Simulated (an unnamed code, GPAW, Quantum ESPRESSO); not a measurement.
# Angle-resolved view of the (001) face of CrPdO2 (12-atom slab), part 2 of 6

Aim: the bands that angle-resolved photoemission would see on the (001) face of CrPdO2 (12-atom slab), and the vacuum level.

What experiments report for this system:
- Band energy, CrO2-terminated surface, gap edges at plus and minus this energy from the Fermi level: 0.25 eV (scanning tunnelling spectroscopy; flux-grown single crystal cleaved in situ, short-range sqrt7 x sqrt7 order; 4.2 K; Gap edges in tunnelling spectrum of a self-doped polar surface with local √7×√7 order; not the bulk Mott gap). “Avoided metallicity in a hole-doped Mott insulator on a triangular lattice”, 2024, pmc:11405841.
- Core-level shift, Cr 3p, Pd-terminated minus CrO2-terminated surface (higher binding energy on Pd termination): 250 meV (spatially resolved photoemission, 150 eV; single crystal cleaved in situ; 40 K; Difference between surface patches of differing termination; spot about 4 µm, may average over some inhomogeneity). “Avoided metallicity in a hole-doped Mott insulator on a triangular lattice”, 2023, arxiv:2311.17139.
- Band energy, binding energy below Fermi level of hole band b4 centered at M (surface state): 0.2 eV (ARPES, 55 eV photons; flux-grown single crystal cleaved in situ; 10 K; Approximate position of surface-related hole bands, which vanish on temperature cycling; not a bulk band). “Electronic Structure of the Metallic Antiferromagnet PdCrO2 Measured by Angle-Resolved Photoemission Spectroscopy”, 2013, arxiv:1309.1374.

unnamed code, Quantum ESPRESSO 7.5 and GPAW 26.7.0; DFT, PBEsol+U, plane-wave PAW, default files, scalar-relativistic.

So far, absolute magnetization (μB): step 2 (the crystal that the slab is cut from) 3.25.

### Step 3. Relaxing the atoms

System of this step: CrPdO2. The cell holds 12 atoms: 3 Pd, 6 O and 3 Cr. Cell: a = 2.944 Å, b = 2.944 Å, c = 32.048 Å, α = 90.0°, β = 90.0°, γ = 120.0°. It derives from CrPdO2. How the cell was made: stoichiometric; faces unlike. Regions: L1, 1 atom (1 Pd); L2, 1 atom (1 O); L3, 1 atom (1 Cr); in, 2 atoms (1 O and 1 Cr); rest, 7 atoms (4 O, 2 Pd and 1 Cr). Vacuum lies along c.

Levels and vacuum steps follow bond lengths, so the atoms are relaxed first. 5 atoms are held to stand for the bulk. A dipole correction cancels the field between unlike faces.

input.yaml reads:

```yaml
crystal:
  lattice:
    - [2.9441125802, 0.0, 0.0]
    - [-1.4720562901, 2.549676286, 0.0]
    - [0.0, 0.0, 32.0478481594]
  atoms:
    - { symbol: Pd, position: [0.0, 0.0, 0.750373256] }
    - { symbol: O, position: [0.0, 0.0, 0.687643778] }
    - { symbol: Cr, position: [0.333333333, 0.666666667, 0.656460591], spin: 3.0 }
    - { symbol: O, position: [0.666666667, 0.333333333, 0.625277403] }
    - { symbol: Pd, position: [0.666666667, 0.333333333, 0.562547926] }
    - { symbol: O, position: [0.666666667, 0.333333333, 0.499818449] }
    - { symbol: Cr, position: [0.0, 0.0, 0.468635261], spin: 3.0 }
    - { symbol: O, position: [0.333333333, 0.666666667, 0.437452074] }
    - { symbol: Pd, position: [0.333333333, 0.666666667, 0.374722597] }
    - { symbol: O, position: [0.333333333, 0.666666667, 0.311993119] }
    - { symbol: Cr, position: [0.666666667, 0.333333333, 0.280809932], spin: 3.0 }
    - { symbol: O, position: [0.0, 0.0, 0.249626744] }
magnetization:
  spin_polarized: true
kpoints:
  mp_grid: { grid: [12, 12, 1] }
scf:
  occupations: { method: fermi_dirac, width: 0.05 }
  n_extra_bands: 11
hamiltonian:
  xc: pbesol
  pseudopotentials: { kind: paw }
  hubbard:
    projectors: ortho-atomic
    sites: [{ species: Cr, l: d, u_eff: 3.7 }]
output:
  forces: true
  write_potential: true
  volumetric_format: []
efield:
  axis: 3
  dipole_correction: true
relax:
  f_tol: 0.03
  max_steps: 45
  constraints: [{ sites: [7, 8, 9, 10, 11] }]
```

Command:

```sh
$ dft run input.yaml --threads 4 --pin off --max-ram 14336MiB --backend cpu --events-out ev --progress --plain --runs-dir out
```

Numbers of over 12 decimals in the logs are rounded to 6 here.

Log:

```text
[...]
Crystal: 12 atoms, lattice volume = 240.568 Å³
Basis set: ecut = 420 eV, 4631 PW (Γ), exchange–correlation on 40×40×432 points (8 copies of the dense FFT grid, shifted against one another)
Bands: 77, of which v1, the nominal top of the filled ones, is band 66 counted from 1 (65 counted from 0)
Symmetry: 6 space group operations
k-points: 19 of 144 (time reversal used)
[...]
Starting moments: Σ|m| = 9 μB on 3 of 12 sites
[...]
SCF iter   1: F=—  HF=-34146.857122 eV  |F-HF|=—  |Δ(HF+E_count)|=         —  Δρ=1.10e-1 (↑1.03e-1 ↓1.10e-1)  dr2=1.90e2  dr2_m=2.42e0  M=10.474 μB ∫|m|=11.484 μB  β_m=1.00  ethr=3.10e-3  p=-0.000 e·Å  D=-6.37e-9 V/Å  ΔV_dip=0.00 eV  dr2_dipole=5.94e1  V_vac-E_F(+/−)=3.52/3.52 eV  ⟨swp⟩=6.2  Hψ=10895  notcnv=0
efield: sawtooth ramp at fractional position 0.9500 (placed from the atoms, in the widest stretch of the axis that holds none; the zero of the levels goes with the place), width 0.1000; the density the first Hamiltonian is built on has a dipole p = -0.000 e·Å; the dipole correction subtracts the counter field D = -6.37e-9 V/Å, which shifts the + side's vacuum level by +0.00 eV against the − side's; the planar-averaged density in the ramp window peaks in size at 7.0e-6 e/Å³
[...]
SCF iter   2: F=—  HF=-34128.582750 eV  |F-HF|=—  |Δ(HF+E_count)|=    1.83e1  Δρ=5.67e-2 (↑5.67e-2 ↓3.99e-2)  dr2=3.16e1  dr2_m=8.84e-1  M=8.707 μB ∫|m|=9.961 μB  β_m=0.30  ethr=3.10e-3  p=-0.000 e·Å  D=-7.60e-6 V/Å  ΔV_dip=0.00 eV  dr2_dipole=1.20e1  V_vac-E_F(+/−)=5.24/5.24 eV  ⟨swp⟩=2.8  Hψ=7494  notcnv=0  defer=44  κ⁻¹=1.0e0(r=1)
[...]
SCF iter  16: F=—  HF=-34126.078802 eV  |F-HF|=—  |Δ(HF+E_count)|=    1.04e0  Δρ=2.91e-2 (↑2.41e-2 ↓2.91e-2)  dr2=1.39e2  dr2_m=2.27e-1  M=8.522 μB ∫|m|=10.011 μB  β_m=1.00  ethr=3.99e-5  p=0.072 e·Å  D=5.45e-2 V/Å  ΔV_dip=-1.75 eV  dr2_dipole=1.14e2  V_vac-E_F(+/−)=5.26/7.01 eV  ⟨swp⟩=4.2  Hψ=8049  notcnv=0  defer=78  κ⁻¹=1.0e0(r=1)
density mixer auto → broyden: no gap read (density of states about μ 1.06 of a free-electron gas's, 30 screened modes)
SCF iter  17: F=—  HF=-34125.085439 eV  |F-HF|=—  |Δ(HF+E_count)|=   9.93e-1  Δρ=4.42e-3 (↑3.27e-3 ↓4.42e-3)  dr2=1.33e0  dr2_m=8.09e-3  M=7.846 μB ∫|m|=10.206 μB  β_m=1.00  ethr=3.99e-5  p=0.145 e·Å  D=1.09e-1 V/Å  ΔV_dip=-3.50 eV  dr2_dipole=1.67e-2  V_vac-E_F(+/−)=4.51/8.01 eV  ⟨swp⟩=2.8  Hψ=5739  notcnv=0  defer=75  κ⁻¹=1.6e-3(r=2)
[...]
SCF iter  64: F=-34125.051622 eV  HF=-34125.051644 eV  |F-HF|=2.20e-5  |Δ(HF+E_count)|=   8.47e-7  Δρ=1.94e-5 (↑1.87e-5 ↓1.94e-5)  dr2=1.62e-5  dr2_m=2.10e-7  M=7.669 μB ∫|m|=10.303 μB  ethr=2.27e-9  p=0.141 e·Å  D=1.06e-1 V/Å  ΔV_dip=-3.39 eV  dr2_dipole=6.54e-6  V_vac-E_F(+/−)=4.67/8.07 eV  ⟨swp⟩=9.5  Hψ=23737  notcnv=0
SCF 1 converged in 64 iterations: F = -34125.051622 eV  dr2 = 1.62e-5
[...]
relax step   1: F+E_penalty+E_count = -34125.05162218 eV  Δ(F+E_penalty+E_count) = +0.000e0 eV  max|allowed force component| = 4.460e-1 eV/Å  Δτ_max = 0.0000 Å  (64 SCF iters, dr2 threshold 2.25e-5 eV, accepted)
[...]
Starting moments: Σ|m| = 9 μB on 3 of 12 sites; this step starts from the density that it was given
[...]
iter 1 solved again at ethr=1.82e-5 eV; its pass at ethr=3.10e-3 eV (dr2=2.40e-2 eV) is discarded
SCF iter   1: F=—  HF=-34125.061883 eV  |F-HF|=—  |Δ(HF+E_count)|=         —  Δρ=3.18e-3 (↑3.18e-3 ↓1.91e-3)  dr2=2.34e-2  dr2_m=4.93e-3  M=7.667 μB ∫|m|=10.308 μB  β_m=1.00  ethr=1.82e-5  p=0.141 e·Å  D=1.06e-1 V/Å  ΔV_dip=-3.39 eV  dr2_dipole=8.09e-4  V_vac-E_F(+/−)=4.67/8.06 eV  ⟨swp⟩=2.0  Hψ=9749  notcnv=0  defer=53
efield: sawtooth ramp at fractional position 0.9500 (handed on by an earlier solve), width 0.1000; the density the first Hamiltonian is built on has a dipole p = 0.141 e·Å; the dipole correction subtracts the counter field D = 1.06e-1 V/Å, which shifts the + side's vacuum level by -3.39 eV against the − side's; the planar-averaged density in the ramp window peaks in size at 1.3e-5 e/Å³
[...]
SCF iter   2: F=—  HF=-34125.117739 eV  |F-HF|=—  |Δ(HF+E_count)|=   5.59e-2  Δρ=9.62e-3 (↑9.62e-3 ↓3.02e-3)  dr2=6.68e0  dr2_m=4.24e-2  M=7.495 μB ∫|m|=10.233 μB  β_m=1.00  ethr=1.77e-5  p=0.155 e·Å  D=1.16e-1 V/Å  ΔV_dip=-3.73 eV  dr2_dipole=5.46e0  V_vac-E_F(+/−)=4.54/8.26 eV  ⟨swp⟩=4.4  Hψ=6274  notcnv=0  defer=51  κ⁻¹=1.0e0(r=1)
[...]
SCF iter  11: F=-34125.062661 eV  HF=-34125.062665 eV  |F-HF|=3.78e-6  |Δ(HF+E_count)|=   3.12e-6  Δρ=2.64e-5 (↑2.64e-5 ↓2.23e-5)  dr2=5.15e-6  dr2_m=7.22e-8  M=7.666 μB ∫|m|=10.307 μB  ethr=9.42e-9  p=0.140 e·Å  D=1.05e-1 V/Å  ΔV_dip=-3.37 eV  dr2_dipole=1.08e-7  V_vac-E_F(+/−)=4.69/8.06 eV  ⟨swp⟩=11.4  Hψ=24252  notcnv=0
SCF 2 converged in 11 iterations: F = -34125.062661 eV  dr2 = 5.15e-6
relax step   2: F+E_penalty+E_count = -34125.06266121 eV  Δ(F+E_penalty+E_count) = -1.104e-2 eV  max|allowed force component| = 2.454e-1 eV/Å  Δτ_max = 0.0347 Å  (11 SCF iters, dr2 threshold 1.24e-5 eV, accepted)
SCF iter   1: F=—  HF=-34125.065903 eV  |F-HF|=—  |Δ(HF+E_count)|=         —  Δρ=1.37e-3 (↑1.37e-3 ↓1.00e-3)  dr2=6.06e-3  dr2_m=8.11e-4  M=7.664 μB ∫|m|=10.308 μB  β_m=1.00  ethr=4.80e-5  p=0.140 e·Å  D=1.05e-1 V/Å  ΔV_dip=-3.37 eV  dr2_dipole=3.60e-5  V_vac-E_F(+/−)=4.69/8.06 eV  ⟨swp⟩=4.3  Hψ=6803  notcnv=0  defer=54
[...]
SCF iter  10: F=-34125.065654 eV  HF=-34125.065654 eV  |F-HF|=2.53e-7  |Δ(HF+E_count)|=   8.85e-7  Δρ=3.62e-5 (↑3.62e-5 ↓3.42e-5)  dr2=3.00e-6  dr2_m=4.72e-8  M=7.664 μB ∫|m|=10.310 μB  ethr=2.85e-9  p=0.139 e·Å  D=1.05e-1 V/Å  ΔV_dip=-3.35 eV  dr2_dipole=9.69e-9  V_vac-E_F(+/−)=4.71/8.07 eV  ⟨swp⟩=9.7  Hψ=24819  notcnv=0
SCF 3 converged in 10 iterations: F = -34125.065654 eV  dr2 = 3.00e-6
relax step   3: F+E_penalty+E_count = -34125.06565389 eV  Δ(F+E_penalty+E_count) = -2.993e-3 eV  max|allowed force component| = 2.602e-2 eV/Å  Δτ_max = 0.0208 Å  (10 SCF iters, dr2 threshold 3.76e-6 eV, accepted)
[...]
SCF iter   8: F=-34125.065655 eV  HF=-34125.065655 eV  |F-HF|=5.81e-9  |Δ(HF+E_count)|=   6.30e-9  Δρ=2.26e-6 (↑2.26e-6 ↓2.21e-6)  dr2=2.26e-8  dr2_m=3.69e-10  M=7.664 μB ∫|m|=10.310 μB  ethr=7.58e-11  p=0.139 e·Å  D=1.05e-1 V/Å  ΔV_dip=-3.35 eV  dr2_dipole=7.73e-10  V_vac-E_F(+/−)=4.71/8.07 eV  ⟨swp⟩=8.1  Hψ=20835  notcnv=0
SCF 4 converged in 8 iterations: F = -34125.065655 eV  dr2 = 2.26e-8
[...]
--- Forces (eV/Å), atoms counted from 1 ---
  atom   1  Pd     0.00000000     0.00000000     0.00765492
  atom   2  O     -0.00000000    -0.00000000    -0.02217227
  atom   3  Cr     0.00000000    -0.00000000     0.02396028
  atom   4  O      0.00000000     0.00000000    -0.00531828
  atom   5  Pd     0.00000000     0.00000000     0.00507266
  atom   6  O      0.00000000    -0.00000000    -0.01041979
  atom   7  Cr     0.00000000     0.00000000    -0.00583740
  atom   8  O     -0.00000000     0.00000000    -0.21254351
  atom   9  Pd    -0.00000000    -0.00000000    -0.30162686
  atom  10  O      0.00000000    -0.00000000     1.04197225
  atom  11  Cr    -0.00000000     0.00000000    -2.47762437
  atom  12  O      0.00000000     0.00000000     1.95685662
  max |Σ_I F_I| component: 2.57e-5 eV/Å
--- Band table (eV; the first three rows and the last of 38) ---
  k-point 0 ↑: bands = [... 62 lower, 3.1467, 3.1467, 3.3101, 3.6640, 3.6640, 4.0730, 4.0730, 4.1774, ... 7 higher]
  k-point 1 ↑: bands = [... 62 lower, 3.1485, 3.2242, 3.2830, 3.6085, 3.6920, 3.9296, 4.0913, 4.0994, ... 7 higher]
  k-point 2 ↑: bands = [... 62 lower, 3.2135, 3.2825, 3.3677, 3.4579, 3.7267, 3.7302, 3.9945, 4.1101, ... 7 higher]
  k-point 18 ↓: bands = [... 62 lower, 5.1731, 8.1456, 8.2598, 8.5086, 8.5743, 8.6352, 8.6398, 8.6787, ... 7 higher]
Occupation matrices written to <dir>
--- The result so far, ahead of a search for a lower minimum behind the relaxation; the run's own can be another ---
--- Relaxed structure (4 steps of the walk, 4 accepted, 0 SCFs on fresh bases) ---
  F+E_penalty+E_count = -34125.06565481 eV   max|allowed force component| = 2.396e-2 eV/Å
  atoms:
    - { symbol: Pd, position: [-6.678017661047781e-19, 0, 0.749544] }
    - { symbol: O, position: [-1.3953680031136536e-18, 0, 0.685912] }
    - { symbol: Cr, position: [0.333333, 0.666667, 0.655233] }
    - { symbol: O, position: [0.666667, 0.333333, 0.623784] }
    - { symbol: Pd, position: [0.666667, 0.333333, 0.561843] }
    - { symbol: O, position: [0.666667, 0.333333, 0.499921] }
    - { symbol: Cr, position: [0, 0, 0.468637] }
    - { symbol: O, position: [0.333333, 0.666667, 0.437452] }
    - { symbol: Pd, position: [0.333333, 0.666667, 0.374723] }
    - { symbol: O, position: [0.333333, 0.666667, 0.311993119] }
    - { symbol: Cr, position: [0.666667, 0.333333, 0.280810] }
    - { symbol: O, position: [0.0, 0.0, 0.249627] }
--- Search for a lower minimum behind the relaxation: the rows below count on from the relaxation's ---
SCF iter   1: F=—  HF=-34146.538612 eV  |F-HF|=—  |Δ(HF+E_count)|=         —  Δρ=1.05e-1 (↑1.05e-1 ↓1.03e-1)  dr2=2.11e2  dr2_m=9.54e-1  M=10.841 μB ∫|m|=11.821 μB  β_m=1.00  ethr=3.10e-3  p=0.000 e·Å  D=2.57e-7 V/Å  ΔV_dip=-0.00 eV  dr2_dipole=7.24e1  V_vac-E_F(+/−)=3.58/3.58 eV  ⟨swp⟩=6.4  Hψ=11095  notcnv=0
efield: sawtooth ramp at fractional position 0.9500 (set: `efield.ramp_position`, or a place that a band, a saddle search or an elastic batch's reference lends), width 0.1000; the density the first Hamiltonian is built on has a dipole p = 0.000 e·Å; the dipole correction subtracts the counter field D = 2.57e-7 V/Å, which shifts the + side's vacuum level by -0.00 eV against the − side's; the planar-averaged density in the ramp window peaks in size at 1.5e-5 e/Å³
[...]
SCF iter   2: F=—  HF=-34128.513166 eV  |F-HF|=—  |Δ(HF+E_count)|=    1.80e1  Δρ=6.45e-2 (↑6.45e-2 ↓3.98e-2)  dr2=3.21e1  dr2_m=1.56e0  M=8.660 μB ∫|m|=9.960 μB  β_m=0.30  ethr=3.10e-3  p=-0.000 e·Å  D=-6.39e-6 V/Å  ΔV_dip=0.00 eV  dr2_dipole=1.10e1  V_vac-E_F(+/−)=5.37/5.37 eV  ⟨swp⟩=2.9  Hψ=7503  notcnv=0  defer=47  κ⁻¹=1.0e0(r=1)
[...]
SCF iter  31: F=-34125.065655 eV  HF=-34125.065655 eV  |F-HF|=9.27e-9  |Δ(HF+E_count)|=   7.00e-8  Δρ=2.11e-6 (↑2.11e-6 ↓1.28e-6)  dr2=4.12e-8  dr2_m=1.46e-9  M=7.664 μB ∫|m|=10.310 μB  ethr=7.58e-11  p=0.139 e·Å  D=1.05e-1 V/Å  ΔV_dip=-3.35 eV  dr2_dipole=1.84e-8  V_vac-E_F(+/−)=4.71/8.07 eV  ⟨swp⟩=1.1  Hψ=6802  notcnv=0
SCF 1 converged in 31 iterations: F = -34125.065655 eV  dr2 = 4.12e-8
a single-point calculation of the run's input, under the relaxation's own `scf.mixing.negative_modes` where the relaxation goes by `scf.lower_state_search: light` itself or types `scf.max_iter`, was made at the relaxed geometry, from the atoms, in 31 SCF iterations in all. It converged +0.0 meV from the relaxation's final energy, with moments (-0.47, -0.13, 2.42, -0.05, -0.06, -0.04, 2.45, -0.04, 0.00, -0.07, 2.33, -0.22 Bohr magnetons, atom by atom), which does not count as lower, and the relaxation's result stands. No further magnetic order was relaxed to its end, and one can end lower (see `relax.adjacent_minimum`). [rest of the remark cut]
SCF converged after 8 iterations
[...]
Magnetization: 7.6640 μB (69.8320 up, 62.1680 down)
Absolute magnetization: 10.3145 μB (∫|ρ↑−ρ↓|, with the PAW one-centre terms)
[...]
Per-site moments (μB) at R_I (Å): [(-0.469372, 0.841205), (-0.130885, 0.810008), (2.416862, 0.810008), (-0.046800, 0.815148), (-0.057492, 0.818587), (-0.040619, 0.814047), (2.454424, 0.813374), (-0.037403, 0.813374), (-0.00147178, 0.829267), (-0.065167, 0.813365), (2.329324, 0.813365), (-0.224940, 0.813365)]
Free energy (F): -34125.065655 eV
[...]
Internal energy: -34125.039097 eV  (E = F + TS)
E sigma→0 (E₀):  -34125.052376 eV
Entropy (-TS):   -0.026558 eV (-2.213 meV/atom)
Fermi energy:    4.674234 eV
Dipole field:    D = 0.104606 V/Å  (p = 0.139070 e·Å, saw-weighted, corrected)
Work function:   Φ+ = 4.7124 eV   Φ− = 8.0647 eV
[...]
--- Forces (eV/Å), atoms counted from 1 ---
  atom   1  Pd     0.00000000     0.00000000     0.00765492
  atom   2  O     -0.00000000    -0.00000000    -0.02217227
  atom   3  Cr     0.00000000    -0.00000000     0.02396028
  atom   4  O      0.00000000     0.00000000    -0.00531828
  atom   5  Pd     0.00000000     0.00000000     0.00507266
  atom   6  O      0.00000000    -0.00000000    -0.01041979
  atom   7  Cr     0.00000000     0.00000000    -0.00583740
  atom   8  O     -0.00000000     0.00000000    -0.21254351
  atom   9  Pd    -0.00000000    -0.00000000    -0.30162686
  atom  10  O      0.00000000    -0.00000000     1.04197225
  atom  11  Cr    -0.00000000     0.00000000    -2.47762437
  atom  12  O      0.00000000     0.00000000     1.95685662
  max |Σ_I F_I| component: 2.57e-5 eV/Å
--- Band table (eV; the first three rows and the last of 38) ---
  k-point 0 ↑: bands = [... 62 lower, 3.1467, 3.1467, 3.3101, 3.6640, 3.6640, 4.0730, 4.0730, 4.1774, ... 7 higher]
  k-point 1 ↑: bands = [... 62 lower, 3.1485, 3.2242, 3.2830, 3.6085, 3.6920, 3.9296, 4.0913, 4.0994, ... 7 higher]
  k-point 2 ↑: bands = [... 62 lower, 3.2135, 3.2825, 3.3677, 3.4579, 3.7267, 3.7302, 3.9945, 4.1101, ... 7 higher]
  k-point 18 ↓: bands = [... 62 lower, 5.1731, 8.1456, 8.2598, 8.5086, 8.5743, 8.6352, 8.6398, 8.6787, ... 7 higher]
--- Relaxed structure (4 steps of the walk, 4 accepted, 0 SCFs on fresh bases) ---
  F+E_penalty+E_count = -34125.06565481 eV   max|allowed force component| = 2.396e-2 eV/Å
  atoms:
    - { symbol: Pd, position: [-6.678017661047781e-19, 0, 0.749544] }
    - { symbol: O, position: [-1.3953680031136536e-18, 0, 0.685912] }
    - { symbol: Cr, position: [0.333333, 0.666667, 0.655233] }
    - { symbol: O, position: [0.666667, 0.333333, 0.623784] }
    - { symbol: Pd, position: [0.666667, 0.333333, 0.561843] }
    - { symbol: O, position: [0.666667, 0.333333, 0.499921] }
    - { symbol: Cr, position: [0, 0, 0.468637] }
    - { symbol: O, position: [0.333333, 0.666667, 0.437452] }
    - { symbol: Pd, position: [0.333333, 0.666667, 0.374723] }
    - { symbol: O, position: [0.333333, 0.666667, 0.311993119] }
    - { symbol: Cr, position: [0.666667, 0.333333, 0.280810] }
    - { symbol: O, position: [0.0, 0.0, 0.249627] }
```

It took 7.7 min on 4 threads of Arm Neoverse V1, shared host; peak memory 1.4 GiB.

Step by step:

```csv
step,energy less that of the first step (eV),largest force component (eV/Å)
1,0.0000,0.4460
2,-0.0110,0.2454
3,-0.0140,0.0260
4,-0.0140,0.0240
4,-0.0140,0.0240
```

The run keeps the 6 symmetry operations that it works with, so distortions that break them were not tested.

The atoms that moved most (Å):

```csv
atom,dx,dy,dz,length
O2,0.000,0.000,-0.056,0.056
O4,0.000,0.000,-0.048,0.048
Cr3,0.000,0.000,-0.039,0.039
Pd1,0.000,0.000,-0.027,0.027
Pd5,0.000,0.000,-0.023,0.023
```

This step gave:

| Property | Result |
| --- | --- |
| free energy | -34125.0657 eV |
| energy at zero smearing | -34125.0524 eV |
| smearing term TS | 0.02656 eV |
| Fermi energy | 4.674 eV |
| magnetization | 7.664 μB |
| absolute magnetization | 10.31 μB |
| symmetry operations | 6 |
| work function, upper face | 4.712 eV |
| work function, lower face | 8.066 eV |

The relaxation ends 1.2 meV an atom lower, with a largest force component of 0.024 eV/Å on the free atoms.

(Continued in part 3 of 6.)

[Logs are printed without paths, hosts, clocks, repeated set-up lines and the standing remarks that a program may print on its own settings, such as how far it seeks lower states.]

[Hosts, paths, dates, database ids (printed as entryN), source tags and the programs' standing remarks are cut or masked in the printed files.]

[Maps of the electrostatic potential energy from the unnamed code leave out the sawtooth potential of an applied field or a dipole correction, so their vacuum need not be flat; work functions include it.]
